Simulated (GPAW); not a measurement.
**GeS2 (P4_2/nmc): changed settings of a GW run in GPAW**

Aim: change inputs of a GW run on GeS2 (P4_2/nmc) and see what moves.

Program: GPAW 26.7.0. Level of theory: LDA and many-body steps on it, plane waves. Results are calculated unless marked as measured.

Most raw output is cut from this account.

**1. The structure**

Symmetry: P4_2/nmc, No. 137, tetragonal system. Conventional cell: a = 3.487 Å, b = 3.487 Å, c = 11.380 Å, α = 90.00°, β = 90.00°, γ = 90.00°. Nearest to Ge lie 4 S at 2.24 Å. S has 2 Ge at 2.24 Å nearest. Farther neighbours and most contacts between anions are not listed.

Coordinates:

```xyz
6
Lattice="3.4873 0.0000 0.0000 0.0000 3.4873 0.0000 0.0000 0.0000 11.3804" Properties=species:S:1:pos:R:3 pbc="T T T"
Ge    0.0000    0.0000    5.6902
Ge    1.7437    1.7437    0.0000
S     0.0000    1.7437    9.9754
S     0.0000    1.7437    4.2852
S     1.7437    0.0000    7.0952
S     1.7437    0.0000    1.4050
```

The cell and positions are those that the Materials Project relaxed with its own functionals (PBE, PBE+U or r2SCAN), kept fixed.

**2. Base**

This step: GPAW 26.7.0; G0W0 on LDA, plane waves, PAW.

G0W0 replaces the xc potential by the self-energy, built once from these orbitals. Only a window of levels is corrected, while the sums run over the empty bands that the input names.

Input file run.py:

```python
import json
import numpy as np
from gpaw.mpi import world
from gpaw.response.g0w0 import G0W0

gw = G0W0('full.gpw',
    filename='gw',
    kpts=[0, 3],
    bands=(14, 18),
    ecut=39,
    nbands=76,
    integrate_gamma='WS',
    ppa=True)
gw.calculate()
res = {mode: {k: v for k, v in r.items() if k != 'sigma_eskwn'}
       for mode, r in gw.all_results.items()}

if world.rank == 0:
    with open('result.json', 'w') as f:
        json.dump(res, f, default=lambda x: x.tolist())
```

On the command line:

```bash
$ mpirun -n 4 gpaw python run.py
```

The job ended after 9.4 s (4 MPI ranks of Arm Neoverse V2, shared host; peak memory 1.1 GiB).

Numbers from this step:

- G0W0 gap on the points computed: 2.366 eV
- least direct G0W0 gap on the computed points: 2.596 eV
- Z at the valence top: 0.7816
- Z at the conduction bottom: 0.8078
- starting gap on the mesh: 0.9066 eV
- k of the valence top: 0.5, 0, 0
- k of the conduction bottom: 0, 0, 0

The gap on the mesh goes from 0.91 eV to 2.37 eV, a correction of +1.46 eV.

**3. Treatment of q = 0**

run.py, as its differences from that of step 2:

```diff
@@ -9,5 +9,5 @@
     bands=(14, 18),
-    ecut=39,
-    nbands=76,
-    integrate_gamma='WS',
+    ecut=52,
+    nbands=117,
+    integrate_gamma='reciprocal',
     ppa=True)
```

On the command line:

```bash
$ mpirun -n 4 gpaw python run.py
```

Run time: 14 s. Hardware: 4 MPI ranks; peak memory 1.2 GiB.

Numbers from this step:

| Item | Value |
| --- | --- |
| G0W0 gap on the points computed | 2.564 eV |
| least direct G0W0 gap on the computed points | 2.785 eV |
| Z at the valence top | 0.7805 |
| Z at the conduction bottom | 0.8059 |
| starting gap on the mesh | 0.9066 eV |
| k of the valence top | 0.5, 0, 0 |
| k of the conduction bottom | 0, 0, 0 |

Against G0W0 in GPAW (4×4×1 mesh, 76 bands, screening to 39 eV, Godby-Needs plasmon pole), the gap moves by +0.197 eV.

**4. Unknown treatment of q = 0**

run.py, as its differences from that of step 3:

```diff
@@ -11,3 +11,3 @@
     nbands=117,
-    integrate_gamma='reciprocal',
+    integrate_gamma='analytic',
     ppa=True)
```

On the command line:

```bash
$ mpirun -n 4 gpaw python run.py
```

Run time: 11 s. Hardware: 4 MPI ranks; peak memory 0.5 GiB.

The run stopped with an error after 11 s.

The fault put into this input: unknown treatment of q = 0.

**5. Side by side**

Times are wall times on 4 MPI ranks of Arm Neoverse V2, shared host, good to a factor of about two.

| run | mesh | bands | screening cutoff (eV) | DFT gap (eV) | gap on the mesh (eV) | direct (eV) | time |
| --- | --- | --- | --- | --- | --- | --- | --- |
| base | 4×4×1 | 76 | 39 | 0.907 | 2.366 | 2.596 | 9.4 s |
| treatment of q = 0 | 4×4×1 | 117 | 52 | 0.907 | 2.564 | 2.785 | 14 s |

**6. Results**

```json
{
 "base": "2.366 eV",
 "treatment of q = 0": "2.564 eV",
 "known limits": "not at the basis limit; no spin-orbit coupling; coarse k mesh"
}
```

Treatment of q = 0: +0.197 eV against base (keys changed: ecut_chi, nbands and integrate_gamma; the shift is their joint effect). Bands and cutoff are finite, so the gap is not at the basis limit. The miss can reach some tenths of an eV and take either sign; the mesh is an error of its own. These stock PAW sets were not made for GW; the filled d or f shell of Ge lies in the frozen core, which bears on start and correction. In the G0W0 runs levels were corrected at 2 k points alone, so a gap called «on the mesh» is the least over those, and an edge elsewhere would be missed. The 4×4×1 mesh is coarse for this cell, which bears on the long-range parts of exchange and screening. The many-body steps are scalar-relativistic: spin-orbit coupling is not in them.

[Paths, hosts, dates, memory and timing lines, banners, echoed tables and standing remarks are left out of the program output.]

[Logs are printed without paths, hosts, clocks, repeated set-up lines and the standing remarks that a program may print on its own settings, such as how far it seeks lower states.]

[Runs of the session that timed out or met a known fault of the program may be left out.]

[Hosts, paths, dates, database ids (printed as entryN), source tags and the programs' standing remarks are cut or masked in the printed files.]
